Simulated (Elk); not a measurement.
# How all numerical settings together moves the magnetism of Li2MnO2, part 2 of 2

Wanted: the cheapest choice of all numerical settings together that holds the magnetic results of Li2MnO2.

Elk 11.2.3 (patched build); revPBE with U = 4.90 eV, J = 0.90 eV on Mn d; all-electron APW+lo, Dirac cores, scalar-relativistic bands.

So far, largest spin moment in the muffin-tin sphere (μB): step 2 (rung 1 (rgkmax 5, mesh 4×4×2), start ferro +) 4.61; step 3 (rung 2 (rgkmax 6, mesh 4×4×4), start ferro +) 4.63; step 4 (rung 3 (rgkmax 7, mesh 8×8×4), start ferro +) 4.64.

## 5. Rung 4 (rgkmax 8, mesh 10×10×6), start ferro +

File elk.in:

```
tasks
  0

xctype
  21

rgkmax
  8.0

nempty
  16

swidth
  0.003

reducebf
  0.6

epsengy
  1e-05

maxscl
  100

lmaxi
  3

lmaxapw
  10

lmaxo
  8

gmaxvr
  16.0

spinpol
  .true.

sppath
  './'

avec
  6.03767496818 0.00000000000 0.00000000000
  -3.01883748409 5.22877990225 0.00000000000
  0.00000000000 0.00000000000 10.02121763889

atoms
  3
  'Li.in'
  2
  0.6666666667 0.3333333333 0.3910000000   0.000000 0.000000 0.000000
  0.3333333333 0.6666666667 0.6090000000   0.000000 0.000000 0.000000
  'Mn.in'
  1
  0.0000000000 0.0000000000 0.0000000000   0.000000 0.000000 -0.337500
  'O.in'
  2
  0.3333333333 0.6666666667 0.2490000000   0.000000 0.000000 0.000000
  0.6666666667 0.3333333333 0.7510000000   0.000000 0.000000 0.000000

ngridk
  10 10 6

dft+u
  1 1
  2 2 0.180072 0.033074
```

Launch:

```sh
OMP_NUM_THREADS=4 elk
```

Numbers of over 12 decimals in the logs are rounded to 6 here.

What it wrote:

```text
┌─────────────────────────┐
│ Elk code version 11.2.3 │
└─────────────────────────┘

All units are atomic (Hartree, Bohr, etc.)

┌─────────────────────────────────────────────────┐
│ Ground-state run starting from atomic densities │
└─────────────────────────────────────────────────┘

Lattice vectors :
   6.037674968       0.000000000       0.000000000
  -3.018837484       5.228779902       0.000000000
   0.000000000       0.000000000       10.02121764

Species : 1 (Li)
 muffin-tin radius :    1.778819175
[...]
error                       :   0.2531942722E-03

Moments :
 interstitial                :   0.1905394573
 muffin-tins
  species : 1 (Li)
   atom 1                    :   0.4638379987E-02
   atom 2                    :   0.4638379987E-02
  species : 2 (Mn)
   atom 1                    :    4.641669594
  species : 3 (O)
   atom 1                    :   0.7924803936E-01
   atom 2                    :   0.7924803936E-01
 total in muffin-tins        :    4.809442433
 total moment                :    4.999981890

┌──────────────────────────────┐
│ Self-consistent loop stopped │
└──────────────────────────────┘

Wrote STATE.OUT

[key lines of the parts left out:]
total energy                :     -1324.5839884576
```

Wall time 14 min (4 threads of Arm Neoverse V1, shared host); peak memory 0.61 GiB; 56 min of CPU time.

Numbers from this step:

| Property | Result |
| --- | --- |
| magnetization | 5.000 μB |
| final state | ferromagnetic |
| largest moment | 4.642 μB |

The largest moment moves by +0.01 μB from rung 3, at 5.1 times its CPU time.

## 6. An attempt with other settings

A slip in the input shows what the program catches and what it lets pass.

File elk.in:

```
tasks
  0

xctype
  21

rgkmax
  7.0

nempty
  14

swidth
  0.003

reducebf
  0.6

epsengy
  1e-05

maxscl
  50

lmaxi
  3

spinpol
  .true.

sppath
  './'

scale
  1.88972612

avec
  6.03767496818 0.00000000000 0.00000000000
  -3.01883748409 5.22877990225 0.00000000000
  0.00000000000 0.00000000000 10.02121763889

atoms
  3
  'Li.in'
  2
  0.6666666667 0.3333333333 0.3910000000   0.000000 0.000000 0.000000
  0.3333333333 0.6666666667 0.6090000000   0.000000 0.000000 0.000000
  'Mn.in'
  1
  0.0000000000 0.0000000000 0.0000000000   0.000000 0.000000 -0.337500
  'O.in'
  2
  0.3333333333 0.6666666667 0.2490000000   0.000000 0.000000 0.000000
  0.6666666667 0.3333333333 0.7510000000   0.000000 0.000000 0.000000

ngridk
  10 10 6

dft+u
  1 1
  2 2 0.180072 0.033074
```

Launch:

```sh
OMP_NUM_THREADS=4 elk
```

What it wrote:

```text
┌─────────────────────────┐
│ Elk code version 11.2.3 │
└─────────────────────────┘

All units are atomic (Hartree, Bohr, etc.)

┌─────────────────────────────────────────────────┐
│ Ground-state run starting from atomic densities │
└─────────────────────────────────────────────────┘

Lattice vectors :
   11.40955209       0.000000000       0.000000000
  -5.704776046       9.880961957       0.000000000
   0.000000000       0.000000000       18.93735673

Species : 1 (Li)
 muffin-tin radius :    1.800000000
 atomic positions (lattice), magnetic fields (Cartesian) :
  1 :  -0.33333333  0.33333333  0.39100000    0.00000000  0.00000000  0.00000000
  2 :   0.33333333 -0.33333333 -0.39100000    0.00000000  0.00000000  0.00000000

Species : 2 (Mn)
 muffin-tin radius :    2.400000000
 atomic positions (lattice), magnetic fields (Cartesian) :
  1 :   0.00000000  0.00000000  0.00000000    0.00000000  0.00000000 -0.33750000

Species : 3 (O)
 muffin-tin radius :    1.800000000
 atomic positions (lattice), magnetic fields (Cartesian) :
  1 :   0.33333333 -0.33333333  0.24900000    0.00000000  0.00000000  0.00000000
  2 :  -0.33333333  0.33333333 -0.24900000    0.00000000  0.00000000  0.00000000

Total number of atoms per unit cell :    5
Total muffin-tin volume :    155.6219337
 ratio of muffin-tin to unit cell volume :   0.7289263075E-01

Spin treatment :
 spin-polarised
 global magnetic field (Cartesian) :    0.000000000       0.000000000       0.000000000
 collinear magnetisation in z-direction

Number of Bravais lattice symmetries :   24
Number of crystal symmetries         :   12
Crystal has inversion symmetry
Real symmetric eigensolver will be used

k-point grid :     10    10     6
k-point offset :    0.000000000       0.000000000       0.000000000
k-point set is reduced with full crystal symmetry group
Total number of k-points :       72

Muffin-tin radius times maximum |G+k| :    7.000000000
 using average radius
Maximum |G+k| for APW functions       :    3.645833333
Maximum (1/2)|G+k|²                   :    6.646050347
Maximum |G| for potential and density :    12.00000000
Constant for pseudocharge density :    7
 order of it for each species :   14  14  14
 order of it for pair densities of each species (exact exchange by exxq0 0: 14) :    8  14   8
Radial integration step length :    1

G-vector grid sizes :     45    45    75
Number of G-vectors :    62401

Maximum angular momentum used for
 APW functions            :    8
 outer part of muffin-tin :    6

Number of empty states         :     70
Total number of valence states :    174
Total number of core states    :     14

Third-order local-orbitals added for an l without core states : T
Total number of local-orbitals :     57

Exchange-correlation functional :     21     0     0
 Revised PBE, Zhang-Yang, Phys. Rev. Lett. 80, 890 (1998)
 gradient requirement :    1
 generalised gradient approximation (GGA)

DFT+U calculation
 fully localised limit (FLL)
 see Phys. Rev. B 52, R5467 (1995)
 species : 2 (Mn), l = 2, U =   0.18007200, J =   0.03307400

Smearing type :    3
 Fermi-Dirac
Smearing width :   0.3000000000E-02
Effective electronic temperature (K) :    947.3250744

Mixing type :    3
 Broyden mixing, J. Phys. A: Math. Gen. 17, L317 (1984)

Kohn-Sham potential initialised from atomic data

┌──────────────────────────────┐
│ Self-consistent loop started │
└──────────────────────────────┘

[... earlier loops left out ...]

┌─────────────────┐
│ Loop number : 5 │
└─────────────────┘

[key lines of the parts left out:]
total energy                :     -1321.6449845837
```

Run time: 5 min. Hardware: 4 threads; peak memory 0.88 GiB.

The run was cut off at its time limit.

The fault put into the input: lattice vectors scaled to bohr twice.

The vectors were already in bohr, so the added factor sets the atoms 1.89 times too far apart.

## 7. Side by side

Ladder, by row:

| rung | rgkmax | mesh | empty states an atom | state from the first start | moment, first (μB) | CPU time (s) |
| --- | --- | --- | --- | --- | --- | --- |
| 1 | 5 | 4x4x2 | 4 | ferromagnetic | 4.613 | 64.2 |
| 2 | 6 | 4x4x4 | 6 | ferromagnetic | 4.627 | 177.6 |
| 3 | 7 | 8x8x4 | 10 | ferromagnetic | 4.636 | 652.7 |
| 4 | 8 | 10x10x6 | 16 | ferromagnetic | 4.642 | 3331 |

## 8. Results

```
range of the moment in the table, first start             : 4.61 to 4.64 μB
range of CPU time                                         : 64 s to 56 min
first rung from which all stay within 0.03 μB of the last : 1
```

**Reading.** From rung 1 on the result stays within 0.029 μB of the last rung, inside the margin of 0.03 μB set for it, at 1.9 % of the last rung's cost. Only the parallel start was run, so no other order was compared. With a GGA and lmaxo under 10 this build's totals carry angular errors that reach some ten meV an atom in oxides, so smaller differences are in doubt.

[Logs and program files are shortened in this print: banners, set-up blocks, solver, clock and traceback lines can be left out without a mark of their own.]

[Logs are printed without paths, hosts, clocks, repeated set-up lines and the standing remarks that a program may print on its own settings, such as how far it seeks lower states.]

[Hosts, paths, dates, database ids (printed as entryN), source tags and the programs' standing remarks are cut or masked in the printed files.]

[Where a cell is said to come from a database of computed structures, the database is the Materials Project.]
